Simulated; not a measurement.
## The antisite P_Al in AlPO4 (P3_121) at charge 0

Wanted: the geometry of P_Al at charge 0 in AlPO4 (P3_121), and the states that it brings. We take a cell of 72 host atoms with 1 Al taken out and 1 P put in.

Calculated with an electronic-structure code; plane-wave PAW DFT, PBEsol; relaxation and single points of a defect supercell.

### 1. Starting point

The cell holds 72 atoms: 11 Al, 13 P and 48 O. Its edges and angles: a = 9.958 Å, b = 9.958 Å, c = 11.022 Å, α = 90.0°, β = 90.0°, γ = 120.0°. It derives from AlPO4 (space group P3_121). Nearest the centre at fractional (0.734, 0.500, 0.333): P55 at 0.00 Å, O52 at 1.74 Å, O67 at 1.74 Å, O65 at 1.75 Å, O44 at 1.75 Å, P41 at 3.11 Å, P60 at 3.11 Å, P23 at 3.11 Å.

Known beforehand: the electronic dielectric constant, (2.41, 2.41, 2.45), and the static one, 4.71, from a response run on this crystal (DFPT, PBEsol) at that run's own cell.

The cell's shortest repeat is 10.0 Å.

### 2. Geometry, PBEsol

Random displacements of about 0.05 Å break the site symmetry at the start, so that the relaxation can reach a distorted minimum if there is one. Forces are taken at one point at (¼, ¼, ¼).

q0.relax/input.yaml

```yaml
crystal:
  lattice:
    - [9.957685, 6.0e-08, 0.0]
    - [-4.97884255, 8.62360814, 0.0]
    - [0.0, 0.0, 11.02217119]
  atoms:
    - { symbol: Al, position: [0.23358586, 0.0, 0.33333333] }
    - { symbol: Al, position: [0.0, 0.23358586, 0.66666667] }
    - { symbol: Al, position: [0.26641414, 0.26641414, 0.0] }
    - { symbol: P, position: [0.23366027, 0.0, 0.83333333] }
    - { symbol: P, position: [0.0, 0.23366027, 0.16666667] }
    - { symbol: P, position: [0.26633973, 0.26633973, 0.5] }
    - { symbol: O, position: [0.12864731, 0.20722959, 0.11620082] }
    - { symbol: O, position: [0.29277041, 0.42141772, 0.44953416] }
    - { symbol: O, position: [0.07858228, 0.37135269, 0.78286749] }
    - { symbol: O, position: [0.42141772, 0.29277041, 0.55046584] }
    - { symbol: O, position: [0.37135269, 0.07858228, 0.21713251] }
    - { symbol: O, position: [0.20722959, 0.12864731, 0.88379918] }
    - { symbol: O, position: [0.20768201, 0.14553231, 0.3975139] }
    - { symbol: O, position: [0.35446769, 0.0621497, 0.73084723] }
    - { symbol: O, position: [0.4378503, 0.29231799, 0.06418056] }
    - { symbol: O, position: [0.0621497, 0.35446769, 0.26915277] }
    - { symbol: O, position: [0.29231799, 0.4378503, 0.93581944] }
    - { symbol: O, position: [0.14553231, 0.20768201, 0.6024861] }
    - { symbol: Al, position: [0.23358586, 0.5, 0.33333333] }
    - { symbol: Al, position: [0.0, 0.73358586, 0.66666667] }
    - { symbol: Al, position: [0.26641414, 0.76641414, 0.0] }
    - { symbol: P, position: [0.23366027, 0.5, 0.83333333] }
    - { symbol: P, position: [0.0, 0.73366027, 0.16666667] }
    - { symbol: P, position: [0.26633973, 0.76633973, 0.5] }
    - { symbol: O, position: [0.12864731, 0.70722959, 0.11620082] }
    - { symbol: O, position: [0.29277041, 0.92141772, 0.44953416] }
    - { symbol: O, position: [0.07858228, 0.87135269, 0.78286749] }
    - { symbol: O, position: [0.42141772, 0.79277041, 0.55046584] }
    - { symbol: O, position: [0.37135269, 0.57858228, 0.21713251] }
    - { symbol: O, position: [0.20722959, 0.62864731, 0.88379918] }
    - { symbol: O, position: [0.20768201, 0.64553231, 0.3975139] }
    - { symbol: O, position: [0.35446769, 0.5621497, 0.73084723] }
    - { symbol: O, position: [0.4378503, 0.79231799, 0.06418056] }
    - { symbol: O, position: [0.0621497, 0.85446769, 0.26915277] }
    - { symbol: O, position: [0.29231799, 0.9378503, 0.93581944] }
    - { symbol: O, position: [0.14553231, 0.70768201, 0.6024861] }
    - { symbol: Al, position: [0.73358586, 0.0, 0.33333333] }
    - { symbol: Al, position: [0.5, 0.23358586, 0.66666667] }
    - { symbol: Al, position: [0.76641414, 0.26641414, 0.0] }
    - { symbol: P, position: [0.73366027, 0.0, 0.83333333] }
    - { symbol: P, position: [0.5, 0.23366027, 0.16666667] }
    - { symbol: P, position: [0.76633973, 0.26633973, 0.5] }
    - { symbol: O, position: [0.62864731, 0.20722959, 0.11620082] }
    - { symbol: O, position: [0.79277041, 0.42141772, 0.44953416] }
    - { symbol: O, position: [0.57858228, 0.37135269, 0.78286749] }
    - { symbol: O, position: [0.92141772, 0.29277041, 0.55046584] }
    - { symbol: O, position: [0.87135269, 0.07858228, 0.21713251] }
    - { symbol: O, position: [0.70722959, 0.12864731, 0.88379918] }
    - { symbol: O, position: [0.70768201, 0.14553231, 0.3975139] }
    - { symbol: O, position: [0.85446769, 0.0621497, 0.73084723] }
    - { symbol: O, position: [0.9378503, 0.29231799, 0.06418056] }
    - { symbol: O, position: [0.5621497, 0.35446769, 0.26915277] }
    - { symbol: O, position: [0.79231799, 0.4378503, 0.93581944] }
    - { symbol: O, position: [0.64553231, 0.20768201, 0.6024861] }
    - { symbol: P, position: [0.73358586, 0.5, 0.33333333] }
    - { symbol: Al, position: [0.5, 0.73358586, 0.66666667] }
    - { symbol: Al, position: [0.76641414, 0.76641414, 0.0] }
    - { symbol: P, position: [0.73366027, 0.5, 0.83333333] }
    - { symbol: P, position: [0.5, 0.73366027, 0.16666667] }
    - { symbol: P, position: [0.76633973, 0.76633973, 0.5] }
    - { symbol: O, position: [0.62864731, 0.70722959, 0.11620082] }
    - { symbol: O, position: [0.79277041, 0.92141772, 0.44953416] }
    - { symbol: O, position: [0.57858228, 0.87135269, 0.78286749] }
    - { symbol: O, position: [0.92141772, 0.79277041, 0.55046584] }
    - { symbol: O, position: [0.87135269, 0.57858228, 0.21713251] }
    - { symbol: O, position: [0.70722959, 0.62864731, 0.88379918] }
    - { symbol: O, position: [0.70768201, 0.64553231, 0.3975139] }
    - { symbol: O, position: [0.85446769, 0.5621497, 0.73084723] }
    - { symbol: O, position: [0.9378503, 0.79231799, 0.06418056] }
    - { symbol: O, position: [0.5621497, 0.85446769, 0.26915277] }
    - { symbol: O, position: [0.79231799, 0.9378503, 0.93581944] }
    - { symbol: O, position: [0.64553231, 0.70768201, 0.6024861] }
  host:
    repeats: [2, 2, 1]
    atoms:
      - { symbol: Al, position: [0.46717172, 0.0, 0.33333333] }
      - { symbol: Al, position: [0.0, 0.46717172, 0.66666667] }
      # ... 16 more atoms of the perfect host
basis:
  ecutwfc: 420
  xc_grid: 2
hamiltonian:
  xc: pbesol
kpoints:
  mp_grid: { grid: [1, 1, 1], shift: [0.25, 0.25, 0.25] }
scf:
  occupations: { method: fixed }
  max_iter: 100
output:
  forces: true
  charged_corrections:
    epsilon: [2.41, 2.41, 2.45]
    static_epsilon: 4.71
    defect_position: [0.733586, 0.5, 0.333333]
relax:
  f_tol: 0.02
  max_steps: 80
  random_displacement: { amplitude: 0.05, seed: 3025 }
checkpoint:
  write: "../q0.relax.run"
  compress: false
  write_wavefunctions: true
  write_every: 100000
```

The run is started by

```
$ dft run input.yaml --threads 4 --pin off --max-ram 7536MiB --backend cpu --events-out ev --progress --plain --runs-dir out
```

Numbers of over 12 decimals in the logs are rounded to 6 here.

Output:

```text
[... repeated set-up lines and file paths are left out, and long positions are rounded to six places ...]
Engine: dft, x86_64-unknown-linux-gnu
Pseudopotentials: kind: paw
Pseudopotential: Al, paw, valence charge 3, recommended cutoff 420 eV (normal), Al.paw
Pseudopotential: P, paw, valence charge 5, recommended cutoff 420 eV (normal), P.paw
Pseudopotential: O, paw, valence charge 6, recommended cutoff 420 eV (normal), O.paw
Functional definition: PBEsol
  exchange = pbesol_x
  correlation = pbesol_c
Crystal: 72 atoms, lattice volume = 946.487 Å³
Basis set: ecut = 420 eV, 18493 PW (Γ), exchange–correlation on 144×144×150 points (8 copies of the dense FFT grid, shifted against one another)
Bands: 265, of which v1, the nominal top of the filled ones, is band 193 counted from 1 (192 counted from 0)
Symmetry: 1 space group operations
k-points: 1
Non-local potential: Al, projectors of the file, l = 0: 2, l = 1: 2, l = 2: 1
Non-local potential: P, projectors of the file, l = 0: 2, l = 1: 2, l = 2: 2
Non-local potential: O, projectors of the file, l = 0: 2, l = 1: 2, l = 2: 1
PAW form: soft (Blöchl's): semilocal exchange-correlation on the pseudo side does not see the compensation charge
PAW frozen core: Al, regenerated for the run's functional, and the local potential with it (the file was generated under x = pbe(κ = 0.804, μ = 0.219515), c = pbe(β = 0.066725))
PAW frozen core: P, regenerated for the run's functional, and the local potential with it (the file was generated under x = pbe(κ = 0.804, μ = 0.219515), c = pbe(β = 0.066725))
PAW frozen core: O, regenerated for the run's functional, and the local potential with it (the file was generated under x = pbe(κ = 0.804, μ = 0.219515), c = pbe(β = 0.066725))
PAW one-centre angular grid: Al, 110 points (default); XC on 64 Gauss nodes
PAW one-centre angular grid: P, 110 points (default); XC on 64 Gauss nodes
PAW one-centre angular grid: O, 110 points (default); XC on 64 Gauss nodes
Initial density: superposition of atomic densities (neutral atoms: chi_scale 0, normalization atom), corrected by the library's trained network
Initial wavefunctions: pseudopotential atomic-orbital guess
Functional: x = pbesol(κ = 0.804, μ = 0.123457), c = pbesol(β = 0.046)
SCF iter   1: F=—  HF=-42371.302284 eV  |F-HF|=—  |Δ(HF+E_count)|=         —  Δρ=1.29e-2  dr2=1.94e0  ethr=1.77e-3  ⟨swp⟩=7.0  Hψ=968  notcnv=0  defer=70
preconditioner: auto → Resta (q_TF=auto, 2.349 Å⁻¹)  ε∞=3.0  [insulator: Δε(μ)=2.301 eV  Ē_g=16.588 eV  n_scr=212 (ndim 8)  ℏωp=23.7 eV  f_vac=0.131  ε∞_Penn≈3.0]
SCF iter   2: F=—  HF=-42370.757580 eV  |F-HF|=—  |Δ(HF+E_count)|=   5.45e-1  Δρ=3.60e-3  dr2=2.11e-1  ethr=5.01e-4  ⟨swp⟩=4.0  Hψ=426  notcnv=0  defer=70
SCF iter   3: F=—  HF=-42370.701860 eV  |F-HF|=—  |Δ(HF+E_count)|=   5.57e-2  Δρ=1.72e-3  dr2=6.49e-2  ethr=5.47e-5  ⟨swp⟩=4.0  Hψ=350  notcnv=0  defer=70
SCF iter   4: F=—  HF=-42370.680045 eV  |F-HF|=—  |Δ(HF+E_count)|=   2.18e-2  Δρ=8.40e-4  dr2=6.98e-3  ethr=1.68e-5  ⟨swp⟩=4.0  Hψ=354  notcnv=0  defer=70
SCF iter   5: F=—  HF=-42370.677705 eV  |F-HF|=—  |Δ(HF+E_count)|=   2.34e-3  Δρ=4.74e-4  dr2=1.76e-3  ethr=1.81e-6  ⟨swp⟩=3.0  Hψ=497  notcnv=0  defer=70
SCF iter   6: F=—  HF=-42370.677503 eV  |F-HF|=—  |Δ(HF+E_count)|=   2.02e-4  Δρ=1.25e-4  dr2=1.36e-4  ethr=4.57e-7  ⟨swp⟩=3.0  Hψ=379  notcnv=0  defer=70
SCF iter   7: F=—  HF=-42370.677564 eV  |F-HF|=—  |Δ(HF+E_count)|=   6.19e-5  Δρ=5.90e-5  dr2=3.02e-5  ethr=3.53e-8  ⟨swp⟩=3.0  Hψ=396  notcnv=0  defer=70
SCF iter   8: F=-42370.677569 eV  HF=-42370.677569 eV  |F-HF|=6.02e-7  |Δ(HF+E_count)|=   4.42e-6  Δρ=2.19e-5  dr2=3.99e-6  ethr=2.59e-9  ⟨swp⟩=6.0  Hψ=933  notcnv=0
SCF 1 converged in 8 iterations: F = -42370.677569 eV  dr2 = 3.99e-6
  greatest PAW one-centre occupation: 0.889 electrons in one spin orbital (limit 2), on the P atom at site 54 (counted from 0), in its partial waves of l = 0
relax step   1: F+E_penalty+E_count = -42370.67756945 eV  Δ(F+E_penalty+E_count) = +0.000e0 eV  max|allowed force component| = 4.482e0 eV/Å  Δτ_max = 0.0000 Å  (8 SCF iters, dr2 threshold 1.00e-5 eV, accepted)
[... the SCF cycles and remarks between the steps are left out from here to the last step ...]
relax step   2: F+E_penalty+E_count = -42372.56342499 eV  Δ(F+E_penalty+E_count) = -1.886e0 eV  max|allowed force component| = 2.939e0 eV/Å  Δτ_max = 0.0714 Å  (6 SCF iters, dr2 threshold 1.00e-4 eV, accepted)
relax step   3: F+E_penalty+E_count = -42373.68863689 eV  Δ(F+E_penalty+E_count) = -1.125e0 eV  max|allowed force component| = 1.065e0 eV/Å  Δτ_max = 0.2000 Å  (7 SCF iters, dr2 threshold 1.00e-4 eV, accepted)
relax step   4: F+E_penalty+E_count = -42373.95916229 eV  Δ(F+E_penalty+E_count) = -2.705e-1 eV  max|allowed force component| = 1.069e0 eV/Å  Δτ_max = 0.2000 Å  (6 SCF iters, dr2 threshold 1.00e-4 eV, accepted)
relax step   5: F+E_penalty+E_count = -42374.27244729 eV  Δ(F+E_penalty+E_count) = -3.133e-1 eV  max|allowed force component| = 5.103e-1 eV/Å  Δτ_max = 0.2000 Å  (6 SCF iters, dr2 threshold 1.00e-4 eV, accepted)
relax step   6: F+E_penalty+E_count = -42374.46225236 eV  Δ(F+E_penalty+E_count) = -1.898e-1 eV  max|allowed force component| = 7.988e-1 eV/Å  Δτ_max = 0.1952 Å  (6 SCF iters, dr2 threshold 5.94e-5 eV, accepted)
relax step   7: F+E_penalty+E_count = -42374.60557514 eV  Δ(F+E_penalty+E_count) = -1.433e-1 eV  max|allowed force component| = 6.988e-1 eV/Å  Δτ_max = 0.0716 Å  (5 SCF iters, dr2 threshold 1.00e-4 eV, accepted)
relax step   8: F+E_penalty+E_count = -42374.87047642 eV  Δ(F+E_penalty+E_count) = -2.649e-1 eV  max|allowed force component| = 4.660e-1 eV/Å  Δτ_max = 0.2000 Å  (6 SCF iters, dr2 threshold 1.00e-4 eV, accepted)
relax step   9: F+E_penalty+E_count = -42375.03740100 eV  Δ(F+E_penalty+E_count) = -1.669e-1 eV  max|allowed force component| = 5.113e-1 eV/Å  Δτ_max = 0.1948 Å  (6 SCF iters, dr2 threshold 9.66e-5 eV, accepted)
relax step  10: F+E_penalty+E_count = -42375.21337125 eV  Δ(F+E_penalty+E_count) = -1.760e-1 eV  max|allowed force component| = 2.859e-1 eV/Å  Δτ_max = 0.2000 Å  (6 SCF iters, dr2 threshold 1.00e-4 eV, accepted)
relax step  11: F+E_penalty+E_count = -42375.28900403 eV  Δ(F+E_penalty+E_count) = -7.563e-2 eV  max|allowed force component| = 4.617e-1 eV/Å  Δτ_max = 0.2000 Å  (7 SCF iters, dr2 threshold 2.56e-5 eV, accepted)
relax step  12: F+E_penalty+E_count = -42375.27342544 eV  Δ(F+E_penalty+E_count) = +1.558e-2 eV  max|allowed force component| = 8.185e-1 eV/Å  Δτ_max = 0.2000 Å  (6 SCF iters, dr2 threshold 6.67e-5 eV, rejected (line search))
relax step  13: F+E_penalty+E_count = -42375.31351589 eV  Δ(F+E_penalty+E_count) = -2.451e-2 eV  max|allowed force component| = 1.628e-1 eV/Å  Δτ_max = 0.0977 Å  (9 SCF iters, accepted)
relax step  14: F+E_penalty+E_count = -42375.32506191 eV  Δ(F+E_penalty+E_count) = -1.155e-2 eV  max|allowed force component| = 5.997e-2 eV/Å  Δτ_max = 0.0914 Å  (7 SCF iters, dr2 threshold 3.30e-6 eV, accepted)
relax step  15: F+E_penalty+E_count = -42375.32627433 eV  Δ(F+E_penalty+E_count) = -1.212e-3 eV  max|allowed force component| = 8.345e-2 eV/Å  Δτ_max = 0.0597 Å  (7 SCF iters, dr2 threshold 4.47e-7 eV, accepted)
relax step  16: F+E_penalty+E_count = -42375.32730822 eV  Δ(F+E_penalty+E_count) = -1.034e-3 eV  max|allowed force component| = 4.395e-2 eV/Å  Δτ_max = 0.0614 Å  (7 SCF iters, dr2 threshold 9.44e-7 eV, accepted)
relax step  17: F+E_penalty+E_count = -42375.32805244 eV  Δ(F+E_penalty+E_count) = -7.442e-4 eV  max|allowed force component| = 8.751e-2 eV/Å  Δτ_max = 0.0375 Å  (7 SCF iters, dr2 threshold 5.36e-7 eV, accepted)
relax step  18: F+E_penalty+E_count = -42375.32892428 eV  Δ(F+E_penalty+E_count) = -8.718e-4 eV  max|allowed force component| = 4.641e-2 eV/Å  Δτ_max = 0.0222 Å  (5 SCF iters, dr2 threshold 2.12e-6 eV, accepted)
relax step  19: F+E_penalty+E_count = -42375.32903855 eV  Δ(F+E_penalty+E_count) = -1.143e-4 eV  max|allowed force component| = 3.472e-2 eV/Å  Δτ_max = 0.0101 Å  (5 SCF iters, dr2 threshold 6.06e-7 eV, accepted)
SCF iter   1: F=—  HF=-42375.330324 eV  |F-HF|=—  |Δ(HF+E_count)|=         —  Δρ=3.67e-4  dr2=6.43e-4  ethr=1.80e-6  ⟨swp⟩=6.0  Hψ=561  notcnv=0  defer=70
SCF iter   2: F=—  HF=-42375.330186 eV  |F-HF|=—  |Δ(HF+E_count)|=   1.38e-4  Δρ=1.95e-4  dr2=1.82e-4  ethr=1.67e-7  ⟨swp⟩=2.0  Hψ=370  notcnv=0  defer=70
SCF iter   3: F=—  HF=-42375.330142 eV  |F-HF|=—  |Δ(HF+E_count)|=   4.37e-5  Δρ=6.52e-5  dr2=2.98e-5  ethr=4.71e-8  ⟨swp⟩=3.0  Hψ=385  notcnv=0  defer=70
SCF iter   4: F=—  HF=-42375.329108 eV  |F-HF|=—  |Δ(HF+E_count)|=   1.03e-3  Δρ=1.48e-5  dr2=1.17e-6  ethr=7.73e-9  ⟨swp⟩=3.0  Hψ=383  notcnv=0  defer=70
SCF iter   5: F=—  HF=-42375.329109 eV  |F-HF|=—  |Δ(HF+E_count)|=   5.01e-7  Δρ=5.11e-6  dr2=2.05e-7  ethr=3.04e-10  ⟨swp⟩=3.0  Hψ=383  notcnv=0  defer=70
SCF iter   6: F=-42375.329109 eV  HF=-42375.329109 eV  |F-HF|=4.28e-9  |Δ(HF+E_count)|=   9.49e-9  Δρ=1.98e-6  dr2=3.19e-8  ethr=2.59e-11  ⟨swp⟩=6.0  Hψ=828  notcnv=0
SCF 20 converged in 6 iterations: F = -42375.329109 eV  dr2 = 3.19e-8
relax step  20: F+E_penalty+E_count = -42375.32910896 eV  Δ(F+E_penalty+E_count) = -7.041e-5 eV  max|allowed force component| = 3.386e-3 eV/Å  Δτ_max = 0.0079 Å  (6 SCF iters, accepted)
NSCF: frozen V_eff on 1 k-points
the band table was solved once a step of the walk had ended and its energy, with any forces and stress, was formed, with the checks that follow a solve (1361 applications of the Hamiltonian). They found nothing against the state; [...]
SCF converged after 6 iterations
Free energy (F): -42375.329109 eV
Harris-Foulkes:  -42375.329109 eV  (|F-HF|=4.28e-9)
Internal energy: -42375.329109 eV  (E = F + TS)
E sigma→0 (E₀):  -42375.329109 eV
Fermi energy:    3.835075 eV
--- Per-component energies (eV) ---
  E_band       = -1878.478283
  E_kinetic    = 9818.577246
  E_local      = -25128.650960  (includes V_loc(G=0)·N_el)
  E_nonlocal   = 2834.170482
  E_hartree    = 9067.312148
  E_xc         = -4753.219296
  E_vxc        = -5634.174264  (∫ρ·V_xc dr)
  E_paw        = -19560.394794  (= ΣΔE_a)
  E_vpaw       = -1903.146097  (= ΣTr[D̂ρ^β])
  E_aug_tail   = 0.121388  (compensation charges beyond the density's cutoff)
  E_ewald      = -14655.748921
  E_core_change = 2.503598  (= ΣΔE_core)
  E_smearing   = -0.000000  (= −TS)
  E_closure    = -0.000000  (closes the sum)
  Σ components = -42375.329109   (vs F -42375.329109, Δ=0.00e0)
--- Forces (eV/Å), atoms counted from 1 ---
  atom   1  Al    -0.00035264     0.00099387     0.00081218
  atom   2  Al    -0.00063972     0.00023720    -0.00094341
  [... 20 atoms left out ...]
  atom  23  P      0.00027739    -0.00001352     0.00062419
  [... 10 atoms left out ...]
  atom  34  O      0.00051025    -0.00025064    -0.00224451
  [... 6 atoms left out ...]
  atom  41  P      0.00035571     0.00112750     0.00003498
  atom  42  P      0.00137690     0.00140556    -0.00053586
  [... 1 atom left out ...]
  atom  44  O      0.00206634    -0.00287690     0.00067304
  [... 7 atoms left out ...]
  atom  52  O      0.00158867    -0.00087807     0.00151859
  [... 2 atoms left out ...]
  atom  55  P     -0.00276192     0.00190083    -0.00211625
  [... 4 atoms left out ...]
  atom  60  P      0.00173344    -0.00113929    -0.00338687
  [... 4 atoms left out ...]
  atom  65  O     -0.00254271    -0.00040679     0.00166413
  [... 1 atom left out ...]
  atom  67  O     -0.00085760     0.00186841     0.00223368
  [... 5 atoms left out ...]
  max |Σ_I F_I| component: 6.90e-5 eV/Å
--- Band table (eV) ---
  k-point 0: bands = ["-18.3421", "-18.1307", "-18.0307", "-17.9873", [... 257 left out ...] "13.3727", "13.4312", "13.4756", "13.5509"]
--- Relaxed structure (20 steps of the walk, 19 accepted, 0 SCFs on fresh bases) ---
  F+E_penalty+E_count = -42375.32910896 eV   max|allowed force component| = 3.386e-3 eV/Å
  atoms:
    - { symbol: Al, position: [0.237684, 0.001825, 0.332077] }
    - { symbol: Al, position: [-0.003581, 0.241772, 0.660150] }
    [... 20 atoms left out ...]
    - { symbol: P, position: [-0.010756, 0.727501, 0.173254] }
    [... 10 atoms left out ...]
    - { symbol: O, position: [0.067450, 0.853359, 0.269122] }
    [... 6 atoms left out ...]
    - { symbol: P, position: [0.506824, 0.215040, 0.154570] }
    - { symbol: P, position: [0.761053, 0.274706, 0.493543] }
    [... 1 atom left out ...]
    - { symbol: O, position: [0.785214, 0.429229, 0.434360] }
    [... 7 atoms left out ...]
    - { symbol: O, position: [0.633586, 0.314027, 0.246343] }
    [... 2 atoms left out ...]
    - { symbol: P, position: [0.706051, 0.497970, 0.330070] }
    [... 4 atoms left out ...]
    - { symbol: P, position: [0.789055, 0.784387, 0.509220] }
    [... 4 atoms left out ...]
    - { symbol: O, position: [0.858977, 0.572609, 0.231484] }
    [... 1 atom left out ...]
    - { symbol: O, position: [0.806843, 0.687888, 0.409711] }
    [... 5 atoms left out ...]
```

The job ended after 2.3 min (4 threads of Intel Xeon 6975P-C (Granite Rapids), shared host; peak memory 1.7 GiB).

Relaxation path:

| step | energy less that of the first step (eV) | largest force component (eV/Å) |
| --- | --- | --- |
| 1 | 0.0000 | 4.4819 |
| 2 | -1.8859 | 2.9392 |
| 3 | -3.0111 | 1.0652 |
| 4 | -3.2816 | 1.0685 |
| 5 | -3.5949 | 0.5103 |
| 6 | -3.7847 | 0.7988 |
| 7 | -3.9280 | 0.6988 |
| 8 | -4.1929 | 0.4660 |
| 9 | -4.3598 | 0.5113 |
| 10 | -4.5358 | 0.2859 |
| 11 | -4.6114 | 0.4617 |
| 12 | -4.5959 | 0.8185 |
| 13 | -4.6359 | 0.1628 |
| 14 | -4.6475 | 0.0600 |
| 15 | -4.6487 | 0.0834 |
| 16 | -4.6497 | 0.0439 |
| 17 | -4.6505 | 0.0875 |
| 18 | -4.6514 | 0.0464 |
| 19 | -4.6515 | 0.0347 |
| 20 | -4.6515 | 0.0034 |

Relaxation step 12 was tried and not accepted.

The atoms that moved most (Å, from the sites as typed, ahead of the random displacement, the mean shift of all atoms taken out):

| atom | dx | dy | dz | length |
| --- | --- | --- | --- | --- |
| O52 | 0.917 | -0.354 | -0.249 | 1.014 |
| O67 | 0.781 | 0.360 | 0.137 | 0.871 |
| O43 | -0.209 | -0.425 | -0.591 | 0.757 |
| O64 | -0.161 | 0.379 | 0.500 | 0.648 |
| O15 | -0.043 | 0.123 | 0.283 | 0.312 |
| O72 | -0.024 | -0.136 | -0.244 | 0.281 |
| O48 | 0.101 | 0.039 | -0.256 | 0.278 |
| P41 | 0.165 | -0.165 | -0.131 | 0.268 |

The largest force component ends at 0.0034 eV/Å, within the tolerance of 0.02 eV/Å. The energy fell by 4.65 eV, counted from the randomly displaced start.

Neighbours of P55 at the end:

| atom | distance (Å) |
| --- | --- |
| O65 | 1.709 |
| O44 | 1.718 |
| O52 | 1.845 |
| O67 | 1.859 |
| P42 | 3.116 |
| P23 | 3.117 |
| P41 | 3.166 |
| P60 | 3.219 |

(Continued in part 2 of 2.)

[Logs are printed without paths, hosts, clocks, repeated set-up lines and the standing remarks that a program may print on its own settings, such as how far it seeks lower states.]

[Hosts, paths, dates, database ids (printed as entryN), source tags and the programs' standing remarks are cut or masked in the printed files.]

[A defect's name tells the site on which it was built; relaxed atoms can leave that site.]

[For some hosts the program warned that the k-mesh of the response run may be too coarse for force constants and the static dielectric constant; such warnings are not shown here.]
